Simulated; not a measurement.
# MnAu4: which magnetic order is lowest

A self-consistent run ends on one state, which hangs on the start. Several orders of MnAu4 are therefore started and their energies compared.

Calculated with an electronic-structure code; LDA; plane-wave spin-polarised DFT, collinear, default PAW files, self-consistent single point.

Report form: the programs' logs are mostly left out.

In doubt: warnings of the run leave room for a lower electronic state (steps 3, 4, 5), so energies may not be the lowest and differences between runs may mislead; couplings from runs with rigid moments are approximate, which bears on exchange couplings and what follows from them.

### 1. Set-up

Symmetry: I4/m, No. 87, tetragonal system. Conventional cell: a = 6.531 Å, b = 6.531 Å, c = 4.002 Å, α = 90.00°, β = 90.00°, γ = 90.00°. Nearest to Mn lie 12 Au at 2.86 to 2.93 Å. Nearest to Au lie 9 Au at 2.85 to 2.98 Å and 3 Mn at 2.86 to 2.93 Å. Farther neighbours are not listed.

### 2. Start 1: ferro +

The first start has every moment pointing the same way.

File input.yaml:

```yaml
crystal:
  lattice:
    - [-3.2652766479, 3.2652766479, 2.0010586799]
    - [3.2652766479, -3.2652766479, 2.0010586799]
    - [3.2652766479, 3.2652766479, -2.0010586799]
  atoms:
    - { symbol: Mn, position: [0.0, 0.0, 0.0], spin: 3.5 }
    - { symbol: Au, position: [0.60154496, 0.79538826, 0.39693323] }
    - { symbol: Au, position: [0.79538826, 0.39845504, 0.1938433] }
    - { symbol: Au, position: [0.20461174, 0.60154496, 0.8061567] }
    - { symbol: Au, position: [0.39845504, 0.20461174, 0.60306677] }
magnetization:
  spin_polarized: true
kpoints:
  mp_grid: { grid: [10, 10, 10] }
hamiltonian:
  xc: lda
scf:
  occupations: { method: fermi_dirac, width: 0.1 }
checkpoint:
  write: ground.run
  compress: false
  write_wavefunctions: false
  write_every: 100000
```

The run is started by

```bash
dft run input.yaml --threads 4 --pin off --max-ram 8192MiB --backend cpu --events-out ev --progress --plain --runs-dir out
```

Wall time 24 s (4 threads of Arm Neoverse V1, shared host); peak memory 1.1 GiB.

Site moment by atom:

| atom | site moment (μB) |
| --- | --- |
| Mn1 | 3.92 |
| Au2 | 0.03 |
| Au3 | 0.03 |
| Au4 | 0.03 |
| Au5 | 0.03 |

The run ends ferromagnetic, with moments up to 3.92 μB.

### 3. Order 2, typed as antiferro q=(0,1/2,0) +−

Wavevectors q are in fractions of the reciprocal vectors of the first cell as typed.

Now an order with opposed moments, at the same cutoff and smearing.

The cell is doubled to 10 atoms to hold this order.

File input.yaml:

```yaml
crystal:
  lattice:
    - [-3.2652766479, 3.2652766479, 2.0010586799]
    - [6.5305532958, -6.5305532958, 4.0021173598]
    - [3.2652766479, 3.2652766479, -2.0010586799]
  atoms:
    - { symbol: Mn, position: [0.0, 0.0, 0.0], spin: 3.5 }
    - { symbol: Mn, position: [0.0, 0.5, 0.0], spin: -3.5 }
    - { symbol: Au, position: [0.60154496, 0.39769413, 0.39693323] }
    - { symbol: Au, position: [0.60154496, 0.89769413, 0.39693323] }
    - { symbol: Au, position: [0.79538826, 0.19922752, 0.1938433] }
    - { symbol: Au, position: [0.79538826, 0.69922752, 0.1938433] }
    - { symbol: Au, position: [0.20461174, 0.30077248, 0.8061567] }
    - { symbol: Au, position: [0.20461174, 0.80077248, 0.8061567] }
    - { symbol: Au, position: [0.39845504, 0.10230587, 0.60306677] }
    - { symbol: Au, position: [0.39845504, 0.60230587, 0.60306677] }
magnetization:
  spin_polarized: true
kpoints:
  mp_grid: { grid: [10, 5, 10] }
hamiltonian:
  xc: lda
scf:
  occupations: { method: fermi_dirac, width: 0.1 }
checkpoint:
  write: ground.run
  compress: false
  write_wavefunctions: false
  write_every: 100000
```

The job ended after 2.7 min (4 threads; peak memory 4.9 GiB; 11 min of CPU time).

Site moment by atom:

| atom | site moment (μB) |
| --- | --- |
| Mn1 | 3.96 |
| Mn2 | -3.96 |
| Au3 | -0.01 |
| Au4 | 0.01 |
| Au5 | 0.01 |
| Au6 | -0.01 |
| Au7 | -0.01 |
| Au8 | 0.01 |
| Au9 | 0.01 |
| Au10 | -0.01 |

The run ends antiferromagnetic, with moments up to 3.96 μB, 16.2 meV an atom above the first run in free energy.

### 4. Order 3, typed as antiferro q=(0,0,1/2) +−

The density is converged from the given moments; the state reached depends on that start.

The cell is doubled to 10 atoms to hold this order.

This run holds the same structure in another cell (b 10.065 → 5.033 Å, c 5.033 → 10.065 Å).

File input.yaml:

```yaml
crystal:
  lattice:
    - [-3.2652766479, 3.2652766479, 2.0010586799]
    - [3.2652766479, -3.2652766479, 2.0010586799]
    - [6.5305532958, 6.5305532958, -4.0021173598]
  atoms:
    - { symbol: Mn, position: [0.0, 0.0, 0.0], spin: 3.5 }
    - { symbol: Mn, position: [0.0, 0.0, 0.5], spin: -3.5 }
    - { symbol: Au, position: [0.60154496, 0.79538826, 0.198466615] }
    - { symbol: Au, position: [0.60154496, 0.79538826, 0.698466615] }
    - { symbol: Au, position: [0.79538826, 0.39845504, 0.09692165] }
    - { symbol: Au, position: [0.79538826, 0.39845504, 0.59692165] }
    - { symbol: Au, position: [0.20461174, 0.60154496, 0.40307835] }
    - { symbol: Au, position: [0.20461174, 0.60154496, 0.90307835] }
    - { symbol: Au, position: [0.39845504, 0.20461174, 0.301533385] }
    - { symbol: Au, position: [0.39845504, 0.20461174, 0.801533385] }
magnetization:
  spin_polarized: true
kpoints:
  mp_grid: { grid: [10, 10, 5] }
hamiltonian:
  xc: lda
scf:
  occupations: { method: fermi_dirac, width: 0.1 }
checkpoint:
  write: ground.run
  compress: false
  write_wavefunctions: false
  write_every: 100000
```

Run time: 83 s. Hardware: 4 threads; peak memory 3.1 GiB.

Site moment by atom:

| atom | site moment (μB) |
| --- | --- |
| Mn1 | 3.95 |
| Mn2 | -3.95 |
| Au3 | 0.02 |
| Au4 | -0.02 |
| Au5 | 0.05 |
| Au6 | -0.05 |
| Au7 | -0.05 |
| Au8 | 0.05 |
| Au9 | -0.02 |
| Au10 | 0.02 |

The run ends antiferromagnetic, with moments up to 3.95 μB, 15.7 meV an atom above the first run in free energy.

### 5. Start 4: antiferro q=(1/2,1/2,1/2) +−

A self-consistent run from these starting moments shows which magnetic state they lead to.

The cell is doubled to 10 atoms to hold this order.

This run holds the same structure in another cell (a 5.033 → 10.065 Å, b 5.033 → 4.002 Å, c 10.065 → 6.531 Å, α 99.1 → 90.0°, β 99.1 → 49.5°, γ 133.1 → 66.6°).

File input.yaml:

```yaml
crystal:
  lattice:
    - [-6.5305532958, 6.5305532958, 4.0021173598]
    - [0.0, 0.0, 4.0021173598]
    - [0.0, 6.5305532958, 0.0]
  atoms:
    - { symbol: Mn, position: [0.0, 0.0, 0.0], spin: 3.5 }
    - { symbol: Mn, position: [0.5, 0.0, 0.0], spin: -3.5 }
    - { symbol: Au, position: [0.704611735, 0.79538826, 0.39693323] }
    - { symbol: Au, position: [0.204611735, 0.79538826, 0.39693323] }
    - { symbol: Au, position: [0.10154496, 0.39845504, 0.1938433] }
    - { symbol: Au, position: [0.60154496, 0.39845504, 0.1938433] }
    - { symbol: Au, position: [0.39845504, 0.60154496, 0.8061567] }
    - { symbol: Au, position: [0.89845504, 0.60154496, 0.8061567] }
    - { symbol: Au, position: [0.795388265, 0.20461174, 0.60306677] }
    - { symbol: Au, position: [0.295388265, 0.20461174, 0.60306677] }
magnetization:
  spin_polarized: true
kpoints:
  mp_grid: { grid: [5, 10, 10] }
hamiltonian:
  xc: lda
scf:
  occupations: { method: fermi_dirac, width: 0.1 }
checkpoint:
  write: ground.run
  compress: false
  write_wavefunctions: false
  write_every: 100000
```

It took 54 s on 4 threads; peak memory 2 GiB.

The run ends antiferromagnetic, with moments up to 3.97 μB, 19.3 meV an atom above the first run in free energy.

### 6. The states side by side

Lowest of the starts tried; no proof of the ground state. Ranking, by row:

| typed order | final state | order kept | energy over the lowest (meV an atom) | energy (meV a magnetic atom) | largest moment (μB) | net moment (μB a cell) | atoms |
| --- | --- | --- | --- | --- | --- | --- | --- |
| ferro + | ferromagnetic | yes | 0 | 0 | 3.918 | 4.085 | 5 |
| antiferro q=(0,0,1/2) +- | antiferromagnetic | yes | 15.75 | 78.74 | 3.95 | 0 | 10 |
| antiferro q=(0,1/2,0) +- | antiferromagnetic | yes | 16.19 | 80.95 | 3.958 | 0 | 10 |
| antiferro q=(1/2,1/2,1/2) +- | antiferromagnetic | yes | 19.3 | 96.51 | 3.971 | 0 | 10 |

### 7. Against a Heisenberg model

Couplings from a run on the lowest state (rigid moments), the nearest shells, then any above a tenth of the largest J:

| pair | distance (Å) | mean J (meV) | range within the shell (meV) |
| --- | --- | --- | --- |
| Mn–Mn | 4.00 | 5.04 | 0 |
| Mn–Mn | 5.03 | 3.67 | 0 |
| Mn–Mn | 6.53 | -0.0766 | 0 |
| Mn–Mn | 7.57 | 1.47 | 0 |
| Mn–Mn | 7.66 | 1.04 | 0 |
| Mn–Mn | 8.00 | 0.506 | 0 |
| Mn–Mn | 9.24 | -0.423 | 0 |
| Mn–Mn | 10.07 | 0.0950 | 0 |
| Mn–Mn | 10.33 | 0.962 | 0 |
| Mn–Mn | 10.52 | 0.602 | 0.67 |

With E = −Σ J e·e over ordered pairs, summed pair by pair out to 11.02 Å, the orders cost (meV a magnetic atom):

| typed order | self-consistent | from the couplings |
| --- | --- | --- |
| ferro + | 0.0 | 0.0 |
| antiferro q=(0,0,1/2) +- | 78.7 | 83.0 |
| antiferro q=(0,1/2,0) +- | 80.9 | 84.1 |
| antiferro q=(1/2,1/2,1/2) +- | 96.5 | 103.3 |

### 8. Summary of results

```json
{
 "lowest state found": "ferromagnetic (typed ferro +)",
 "largest site moment in that state": "3.92 μB",
 "net moment a cell in that state": "4.08 μB",
 "next state": "antiferromagnetic, 78.7 meV a magnetic atom higher"
}
```

In words: Of the runs that finished, the ferromagnetic state from the start «ferro +» lies lowest, with moments up to 3.92 μB, 79 meV a magnetic atom below the next, an antiferromagnetic state. The moments on Mn change by no more than 2 % between the orders, so they keep their size. The couplings rank the orders as the self-consistent runs do; the largest miss is 6.79 meV, on an order at 96.5 meV.

**Limits.** Only free energies at a smearing of 0.1 eV are compared; with states at the Fermi level the differences shift at zero width. Only 4 distinct end states were reached, which is no proof of the ground state: further patterns and wavevectors are not in the ranking. The cell is a computed entry of a database, at its computed volume; whether it is the phase that this substance takes at low temperature was not checked, so the results belong to this structure alone.

[Logs and program files are shortened in this print: banners, set-up blocks, solver, clock and traceback lines can be left out without a mark of their own.]

[Logs are printed without paths, hosts, clocks, repeated set-up lines and the standing remarks that a program may print on its own settings, such as how far it seeks lower states.]

[Hosts, paths, dates, database ids (printed as entryN), source tags and the programs' standing remarks are cut or masked in the printed files.]

[Where a cell is said to come from a database of computed structures, the database is the Materials Project.]
